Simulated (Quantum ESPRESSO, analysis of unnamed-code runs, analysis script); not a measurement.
Computed results, one entry a study.

### Be_Al in AlP (F-43m): levels and formation energies (Quantum ESPRESSO)

The cell holds 54 atoms: 26 Al, 27 P and 1 Be. Its edges and angles: a = 11.598 Å, b = 11.598 Å, c = 11.598 Å, α = 60.0°, β = 60.0°, γ = 60.0°. It derives from AlP (space group F-43m). Nearest the centre at fractional (0.333, 0.667, 0.667): Be35 at 0.03 Å, P36 at 2.20 Å, P34 at 2.23 Å, P30 at 2.23 Å, P18 at 2.24 Å, Al23 at 3.81 Å, Al31 at 3.82 Å, Al5 at 3.82 Å.

* method: Quantum ESPRESSO plane-wave DFT, PBEsol, GBRV 1.5 PBEsol potentials; relaxation of all atoms of a defect supercell (and 4 further levels or steps)
* program: Quantum ESPRESSO 7.5 and analysis script
* settings of one run: k points one point (1/4, 1/4, 1/4), cutoff 544.228 eV, 113 bands, valence Al: 3.0, P: 5.0, Be: 4.0 e, potential kinds Al: us, P: us, Be: us, pp set GBRV 1.5 PBEsol, ecut scale 0.9, cell from relaxed with Quantum ESPRESSO at this level in an earlier run
* cost: 6 runs, 59 min in all on 4 MPI ranks of Arm Neoverse V1, shared host (the runs of this entry)
* notes: The program’s warnings: negative rho and the system is metallic, specify occupations. What this leaves open: PBEsol makes the gap too small and tends to spread out bound carriers; force components of up to 0.20 eV/Å remain in a run at the final settings.
* gap of the host: 1.45 eV
* formation energy at charge minus 1, Fermi level at the valence top, the exchanged atoms from their elements: 1.71 eV

With Quantum ESPRESSO, Be_Al has (0/−1) at 0.05 eV from the valence top, in doubt (see the remarks), in a gap of 1.45 eV (charges −1 to 0 were run). The largest correction, 0.220 eV at charge −1, is 0.186 eV from the point charge and 0.034 eV from the shift.

[Hosts, paths, dates, database ids (printed as entryN), source tags and the programs' standing remarks are cut or masked in the printed files.]
